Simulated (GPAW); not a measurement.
### Optical response of SiC (Moissanite 3C)

The structure is cubic, space group F-43m (No. 216). The conventional cell has a = 4.358 Å, b = 4.358 Å, c = 4.358 Å, α = 90.00°, β = 90.00°, γ = 90.00°. Nearest to Si lie 4 C at 1.89 Å. C has 4 Si at 1.89 Å nearest. Farther neighbours are not listed.

```xyz
2
Lattice="0.0000 2.1790 2.1790 2.1790 0.0000 2.1790 2.1790 2.1790 0.0000" Properties=species:S:1:pos:R:3 pbc="T T T"
Si    0.0000    0.0000    0.0000
C     3.2685    3.2685    3.2685
```

| Item | Value |
| --- | --- |
| method | DFT, LDA, plane-wave PAW (GPAW data sets), scalar-relativistic, RPA, optical limit (and 2 further levels or steps) |
| program | GPAW 26.7.0 |
| settings of one run | response mesh 16×16×16, line width 0.15 eV, local field cutoff 80 eV, cutoff 500 eV, RPA kernel |
| cost | 3 runs, 28 s in all on 1 thread of Arm Neoverse V1, shared host (the runs of this entry) |
| notes | Excitons and phonon-assisted transitions are missing; LDA gaps are as a rule too small, which pulls the onset down and ε∞ up. Distinct maxima of Im ε, read by a parabola through the highest points, lie at 6.82 eV (20), 7.73 eV (11) and 8.19 eV (13). |
| electronic dielectric constant ε∞, mean over x, y and z (by symmetry where fewer were run) (RPA) | 6.72 |
| main peak of Im epsilon, first axis | 6.82 eV |
| centre of weight of the strongest loss peak in the window, first axis | 22.7 eV |

At this level (LDA, RPA) SiC has ε∞ = 6.72 and n = 2.61 at 1550 nm, and Im ε peaks at 6.8 eV. On the mesh the gap is 1.31 eV and the least direct gap 4.51 eV, so on this mesh the band edges lie at different points.

[Machine, clock and banner lines and Python warnings are left out of the logs.]

[Logs are printed without paths, hosts, clocks, repeated set-up lines and the standing remarks that a program may print on its own settings, such as how far it seeks lower states.]

[Hosts, paths, dates, database ids (printed as entryN), source tags and the programs' standing remarks are cut or masked in the printed files.]
